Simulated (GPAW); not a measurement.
Two runs on LiNbO3 (R3c).

```
Li Nb O
1.0
     2.57580    1.48714    4.62300
    -2.57580    1.48714    4.62300
     0.00000   -2.97428    4.62300
Li Nb O
2 2 6
Direct
  0.28150 0.28150 0.28150
  0.78150 0.78150 0.78150
  0.00006 0.00006 0.00005
  0.50006 0.50006 0.50005
  0.11231 0.35836 0.71959
  0.71959 0.11231 0.35836
  0.35836 0.71959 0.11231
  0.21959 0.85836 0.61231
  0.85836 0.61231 0.21959
  0.61231 0.21959 0.85836
```

The cell and positions come from the Crystallography Open Database and are kept as given unless a step says otherwise.

The first (GPAW, G0W0 on PBE, PAW, 4×4×4 mesh, 85 bands, screening to 50 eV, Godby-Needs plasmon pole) moved the gap on the mesh from 3.59 eV to 5.64 eV.

**Question.** What gap does the second give (GPAW, G0W0 on PBE, PAW, 4×4×4 mesh, 85 bands, screening to 50 eV, full frequency, Hilbert transform)?

5.57 eV, that is −0.07 eV from the first. These two treatments agree here; that need not hold for other pole counts or grids.

These stock PAW sets were not made for GW.

In the G0W0 run levels were corrected at 2 k points alone, so a gap called «on the mesh» is the least over those, and an edge elsewhere would be missed.

Measured cost of this study's runs, whether or not they are used above (GPAW, PBE, LiNbO3, 10 atoms, k-mesh 4×4×4, cutoff 600 eV), all on 4 MPI ranks of Arm Neoverse V1, shared host:

| run | bands | screening cutoff | frequencies | wall time |
| --- | --- | --- | --- | --- |
| states at fixed density | 95 | – | – | 44 s |
| G0W0 | 85 | 50 eV | plasmon pole | 2.1 min |
| G0W0 | 85 | 50 eV | full frequency | 2.9 min |

Each time is that of one step. Some steps read the files of earlier runs, which need not all be listed here.

[Paths, hosts, dates, memory and timing lines, banners, echoed tables and standing remarks are left out of the program output.]

[Logs are printed without paths, hosts, clocks, repeated set-up lines and the standing remarks that a program may print on its own settings, such as how far it seeks lower states.]

[Runs of the session that timed out or met a known fault of the program may be left out.]

[Hosts, paths, dates, database ids (printed as entryN), source tags and the programs' standing remarks are cut or masked in the printed files.]
